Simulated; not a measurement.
# The vacancy V_F (site 2) in YF3 (Pnma) at charge +1, part 2 of 3

Wanted: the geometry of V_F (site 2) at charge +1 in YF3 (Pnma), and the states that it brings. We take a cell of 64 host atoms with 1 F taken out.

Plane-wave PAW DFT, PBEsol and r2SCAN; relaxation and single points of a defect supercell at fixed charge in a uniform background.

So far: Starting point; Relaxation, PBEsol.

## (3) Single point on the relaxed structure

Level of this step: plane-wave PAW DFT, PBEsol; single point of a charged defect supercell on the structure relaxed with PBEsol.

The relaxed structure is kept and the sampling changed to a 2×2×2 shifted mesh. This run also reports how far each state near the gap is spread.

The sampling is now a 2×2×2 shifted mesh.

Input file qp1.point/input.yaml:

```yaml
crystal:
  checkpoint: "../qp1.relax.run"
  host: checkpoint
total_charge: 1
basis:
  ecutwfc: 420
  xc_grid: 2
hamiltonian:
  xc: pbesol
kpoints:
  mp_grid: { grid: [2, 2, 2], shift: [0.5, 0.5, 0.5] }
scf:
  occupations: { method: fermi_dirac, width: 0.01 }
  max_iter: 80
output:
  forces: true
  eigenvalues: true
  charged_corrections:
    epsilon: [2.82, 2.74, 2.68]
    static_epsilon: [10.04, 9.91, 15.72]
    defect_position: [0.614242, 0.448697, 0.690678]
  eigenstates: { localisation: true }
  populations: true
  band_densities: [{ bands: [v1, v1] }, { bands: [c1, c1] }]
  write_density: true
  write_potential: true
  volumetric_format: npy
checkpoint:
  read: "../qp1.relax.run"
  write: "../qp1.point.run"
  compress: false
  write_wavefunctions: false
  write_every: 100000
```

Launch:

```bash
dft run input.yaml --threads 4 --pin off --max-ram 6594MiB --backend cpu --events-out ev --progress --plain --runs-dir out
```

Numbers of over 12 decimals in the logs are rounded to 6 here.

The log of the run:

```text
[...]
crystal.checkpoint: the structure is that of <dir>, a `relax` run, at its step 6: its result, under pbesol at a charge of 1 e; 63 atoms read, 0 with a starting moment; crystal.structure_sha256 for this input is
[...]
Crystal: 63 atoms, lattice volume = 756.720 Å³
Basis set: ecut = 420 eV, 14795 PW (Γ), exchange–correlation on 128×128×120 points (8 copies of the dense FFT grid, shifted against one another)
Bands: 315, of which v1, the nominal top of the filled ones, is band 252 counted from 1 (251 counted from 0)
Symmetry: 1 space group operations
[...]
k-points: 4 of 8 (time reversal used)
[...]
SCF iter   5: F=-98481.503235 eV  HF=-98481.503235 eV  |F-HF|=2.39e-8  |Δ(HF+E_count)|=   1.90e-7  Δρ=3.76e-6  dr2=7.30e-8  ethr=1.98e-11  ⟨swp⟩=9.5  Hψ=7629  notcnv=0
SCF 1 converged in 5 iterations: F = -98481.503235 eV  dr2 = 7.30e-8
[...]
SCF converged after 5 iterations
Free energy (F): -98481.503235 eV
[...]
Internal energy: -98481.503235 eV  (E = F + TS)
E sigma→0 (E₀):  -98481.503235 eV
Fermi energy:    8.834649 eV
[...]
--- Forces (eV/Å), atoms counted from 1 ---
  atom   1  Y      0.00146792    -0.00046339     0.00367759
  atom   2  Y      0.00287869     0.00475402     0.00640487
  [... 19 atoms left out ...]
  atom  22  F      0.00563594     0.00063547    -0.00157685
  [... 5 atoms left out ...]
  atom  28  F      0.00160533    -0.00661837    -0.00004999
  [... 7 atoms left out ...]
  atom  36  Y     -0.00513046     0.00137045     0.00139020
  atom  37  Y      0.00359604     0.00523423    -0.00053318
  [... 2 atoms left out ...]
  atom  40  Y     -0.00051470    -0.00064630    -0.00062104
  [... 1 atom left out ...]
  atom  42  F      0.00117905    -0.00371822     0.00446675
  [... 4 atoms left out ...]
  atom  47  F      0.00381879    -0.00247260    -0.00319299
  [... 2 atoms left out ...]
  atom  50  F      0.00900927    -0.00192192     0.00135868
  atom  51  F     -0.00588126     0.00043656    -0.00076453
  [... 7 atoms left out ...]
  atom  59  F      0.00403320    -0.00353101    -0.00101436
  [... 4 atoms left out ...]
  max |Σ_I F_I| component: 2.87e-5 eV/Å
[...]
F Makov-Payne    = n/a  (the rows are of the electrons' constant alone; dft place-levels tells what screens the charge)
[...]
--- Band table (eV) ---
[...]
[... further k-points left out ...]
--- Löwdin populations: 63 sites ---
  site symbol       q [e]
     0      Y      9.6091
     1      Y      9.6060
  [... 19 atoms left out ...]
    21      F      7.4574
  [... 5 atoms left out ...]
    27      F      7.4334
  [... 7 atoms left out ...]
    35      Y      9.6058
    36      Y      9.6132
  [... 2 atoms left out ...]
    39      Y      9.6000
  [... 1 atom left out ...]
    41      F      7.4300
  [... 4 atoms left out ...]
    46      F      7.4290
  [... 2 atoms left out ...]
    49      F      7.4495
    50      F      7.4480
  [... 7 atoms left out ...]
    58      F      7.4322
  [... 4 atoms left out ...]
  spilling = 0.002673 (of n_electrons = 504.000000)
--- Band densities, each state counted as filled ---
  window                                       electrons  max residual (eV)  cut levels
  bands: [v1, v1]                               2.000000            9.6e-10           0
  bands: [c1, c1]                               2.000000             1.8e-4           0
```

Elapsed: 38 s, on 4 threads of Intel Xeon Platinum 8375C at 2.90GHz (Ice Lake), shared host; peak memory 4.3 GiB.

In the SCF lines HF is the Harris–Foulkes energy and dr2 the Hartree energy of the density residual, in eV; the loop may stop once dr2 is under the threshold and the program's other checks hold. Hψ counts applications of the Hamiltonian.

Under PBEsol at a 2×2×2 shifted mesh the largest force component on this structure is 0.01 eV/Å.

States next to the filling edge at the first k-point, on the run's own zero (eigenstates.tsv). The participation number counts the atoms that a state is spread over, of 63; bands count from 0.

```tsv
spin	band	energy (eV)	occupation	participation	largest share on	share
both	246	5.334	2.00	32.5	F20	0.06
both	247	5.367	2.00	18.3	F27	0.11
both	248	5.385	2.00	24.0	F56	0.12
both	249	5.406	2.00	25.8	F50	0.09
both	250	5.409	2.00	21.5	F54	0.13
both	251	5.443	2.00	18.4	F21	0.11
both	252	12.203	0.00	10.3	Y40	0.18
both	253	13.319	0.00	11.4	Y37	0.24
both	254	13.448	0.00	26.7	Y35	0.08
both	255	13.496	0.00	23.5	Y4	0.09
both	256	13.524	0.00	26.8	Y34	0.10
```

Under PBEsol at the first k-point of a 2×2×2 shifted mesh, the highest filled state is spread over 18 of 63 atoms, and the lowest empty one, 6.76 eV above it, is spread over 10 of 63 atoms.

Valence electrons by atom (Löwdin), nearest atoms first, with the excess over far atoms of the same element, which can also hold differences between inequivalent host sites (the log counts sites from 0):

```tsv
atom	distance from the centre (Å)	electrons	excess
F47	2.16	7.429	0.004
F22	2.36	7.457	0.032
F28	2.41	7.433	0.008
F59	2.41	7.432	0.007
Y40	2.42	9.600	-0.005
Y36	2.42	9.606	0.001
F42	2.43	7.430	0.005
Y37	2.45	9.613	0.008
```

Smooth density of the highest filled band in the ab plane at fractional z = 0.689, through the centre, with atoms of Y and F within 0.45 Å of it.

Ten steps, logarithmic in the rise over the least value, from '0' (0.00 Å⁻³) to '9' (0.11 Å⁻³), each cell a mean:
```
37997410000000000000000001
26998420000000111110000000
13345310010000111111000000
01111100110000001110000000
00011000000000000000000000
00121100000000000000000000
00344210110000000011210000
12487410110000000013641000
25787410011000000014762000
25873100012110000002552001
13442000123210000001331000
01111000012210000000110000
00000000001100000000000100
01111100000000000000001110
01111110000000000000011110
00001100000000000000111110
00000000000000000000011000
00000001000000012110000000
00000012210000135421001000
00000136520011258741001000
00000026620013698731001100
00000026620013697210011110
11111012310001354200012210
24433200100000111000011111
```
Columns run along a (9.3 Å), rows up along b (9.3 Å). Atoms in or near the plane, at fractional coordinates: Y at (0.06, 0.19), Y at (0.56, 0.71), F at (0.30, 0.13), F at (0.79, 0.63), F at (0.12, 0.63), F at (0.61, 0.14), F at (0.11, 0.95).

Smooth density of the lowest empty band in the ab plane at fractional z = 0.689, through the centre, with atoms of Y and F within 0.45 Å of it.

Ten steps, logarithmic in the rise over the least value, from '_' (0.00 Å⁻³) to '@' (0.13 Å⁻³), each cell a mean:
```
______..____________________________________________
____________________________________________________
________________________..----::________________..__
______________________..==++**==..______________....
______________________..++##%%++......______________
________________________--####++++++--..__::::::::__
____________________..--==++**##%%##==....--==--::..
____________________..--++++++****++--::==**++--::..
______....____________..::==%%@@##==::++####++::..__
________________________--**@@@@@@##++++%%**..______
______________________..==##%%@@@@%%##==----::..____
______________________..==##%%@@@@@@%%##==....::..__
______________________::++##%%@@@@@@@@%%**::..::..__
________________....__--**%%%%@@@@@@@@%%##--..::..__
______________..::--::==##@@@@@@%%%%%%%%**--__....__
______________..--======%%@@@@%%%%####**++::________
________________::==++--**%%%%####****++==::________
__________________--++==::++**++++====--::..________
....______________..--==::....::..........__________
..____________....__..::::____--**--______________..
__......____..--::__________..--**==..______________
____..______________________..==--__________________
____________________________..::::__________________
____________________________________________________
```
Columns run along a (9.3 Å), rows up along b (9.3 Å). Atoms in or near the plane, at fractional coordinates: Y at (0.06, 0.19), Y at (0.56, 0.71), F at (0.30, 0.13), F at (0.79, 0.63), F at (0.12, 0.63), F at (0.61, 0.14), F at (0.11, 0.95).

Valence density in the ab plane at fractional z = 0.689, through the centre, with atoms of Y and F within 0.45 Å of it. It is the smooth field of the valence electrons, not physical close to the nuclei.

Ten steps, logarithmic in the rise over the least value, from '_' (0 e/Å³) to '@' (10 e/Å³), each cell a mean:
```
--**@@@@##--..........______________________........
--**@@@@##==......::::..............................
::==****++::....::::--::............::......::------
--::::--::..____..::--::..::::::....::......::==++==
--......________....::::::--====::..........::==++++
--::......______......::==**##**++::........::--====
::--====--..____....::::++######**--::--==--::::::::
::==##%%**--..__......::==**####**==--**####==::....
::++%%@@%%==..____......--++****==--==##@@@@**--..__
..==##%%##==..____..::::::::----::..--**@@%%**--..__
__::======::..____..::::::....______::==++++==..____
____......________..::::::..__________..::::....____
__________________........______________........____
..............__..........______________..::::::....
..........::......::::::::..____________..::----::..
..........::......::====--::____________..::----::..
::----::..........--==++==::..____________..::::::::
++**++==::......::::======::........______......::--
######**--::--====--::::::::--====--..____......::==
######**==--**%%%%++::....::++%%%%**--..__......::++
**##**++----##@@@@##--....--**@@@@##==..__......::--
--====--::--**%%%%**--..__::==##%%**--..__........::
..::----::::--==++--..____..::--==--::____....::....
::==****==::....::..__________......______..........
```
Columns run along a (9.3 Å), rows up along b (9.3 Å). Atoms in or near the plane, at fractional coordinates: Y at (0.06, 0.19), Y at (0.56, 0.71), F at (0.30, 0.13), F at (0.79, 0.63), F at (0.12, 0.63), F at (0.61, 0.14), F at (0.11, 0.95).

## (4) Single point, r2SCAN

r2SCAN on the same structure is run to see how far the result rests on the functional, though not on the errors that semilocal functionals share; the sampling changes too, to the zone centre alone, so differences hold both changes.

The sampling is now the zone centre alone.

Input file qp1.r2scan/input.yaml:

```yaml
crystal:
  checkpoint: "../qp1.relax.run"
  host: checkpoint
total_charge: 1
basis:
  ecutwfc: 500
  xc_grid: 2
hamiltonian:
  xc: r2scan
kpoints:
  mp_grid: { grid: [1, 1, 1] }
scf:
  occupations: { method: fermi_dirac, width: 0.01 }
  max_iter: 80
output:
  forces: true
  eigenvalues: true
  charged_corrections:
    epsilon: [2.82, 2.74, 2.68]
    static_epsilon: [10.04, 9.91, 15.72]
    defect_position: [0.614242, 0.448697, 0.690678]
checkpoint:
  write: "../qp1.r2scan.run"
  compress: false
  write_wavefunctions: false
  write_every: 100000
```

The log of the run:

```text
[...]
Crystal: 63 atoms, lattice volume = 756.720 Å³
Basis set: ecut = 500 eV, 19153 PW (Γ), exchange–correlation on 144×144×128 points (8 copies of the dense FFT grid, shifted against one another)
Bands: 315, of which v1, the nominal top of the filled ones, is band 252 counted from 1 (251 counted from 0)
Symmetry: 1 space group operations
[...]
k-points: 1
[...]
SCF iter   1: F=—  HF=-99968.995032 eV  |F-HF|=—  |Δ(HF+E_count)|=         —  Δρ=1.48e-2  dr2=1.46e0  dr2_τ=1.96e0  ethr=1.77e-3  ⟨swp⟩=6.0  Hψ=1019  notcnv=0  defer=50
[...]
SCF iter   3: F=—  HF=-99969.785042 eV  |F-HF|=—  |Δ(HF+E_count)|=   3.99e-3  Δρ=2.38e-3  dr2=2.28e-2  dr2_τ=3.32e-3  ethr=1.92e-5  ⟨swp⟩=5.0  Hψ=421  notcnv=0  defer=35
[...]
Fermi energy:    8.685031 eV
[...]
--- Forces (eV/Å), atoms counted from 1 ---
  atom   1  Y      0.00222383    -0.00168830     0.00188442
  atom   2  Y      0.01073026     0.00442986     0.00542915
  [... 19 atoms left out ...]
  atom  22  F     -0.05154586    -0.01785756    -0.03983282
  [... 5 atoms left out ...]
  atom  28  F     -0.04845543    -0.00535006     0.01880580
  [... 7 atoms left out ...]
  atom  36  Y      0.05254795    -0.03278699     0.01084447
  atom  37  Y      0.01991785     0.04320352    -0.04394237
  [... 2 atoms left out ...]
  atom  40  Y     -0.06530228    -0.03245560     0.04022543
  [... 1 atom left out ...]
  atom  42  F      0.05021122     0.04206316     0.02934299
  [... 4 atoms left out ...]
  atom  47  F     -0.06426320    -0.00447022     0.02105856
  [... 2 atoms left out ...]
  atom  50  F     -0.02552709    -0.00440628     0.01246042
  atom  51  F      0.02677102     0.00114047    -0.00267036
  [... 7 atoms left out ...]
  atom  59  F     -0.03120609     0.03495023     0.00948144
  [... 4 atoms left out ...]
  max |Σ_I F_I| component: 1.62e-2 eV/Å
[...]
--- Band table (eV) ---
[...]
[key lines of the parts left out:]
SCF converged after 9 iterations
Free energy (F): -99969.784680 eV
```

The job ended after 9.2 s (4 threads; peak memory 1.4 GiB; 34 s of CPU time).

Under r2SCAN at the zone centre alone the largest force component on this structure is 0.07 eV/Å. Filled and empty levels lie 7.34 eV apart, against 6.67 eV under PBEsol at the same k-points.

(Continued in part 3 of 3.)

[Logs are printed without paths, hosts, clocks, repeated set-up lines and the standing remarks that a program may print on its own settings, such as how far it seeks lower states.]

[Hosts, paths, dates, database ids (printed as entryN), source tags and the programs' standing remarks are cut or masked in the printed files.]

[A defect's name tells the site on which it was built; relaxed atoms can leave that site.]

[For some hosts the program warned that the k-mesh of the response run may be too coarse for force constants and the static dielectric constant; such warnings are not shown here.]
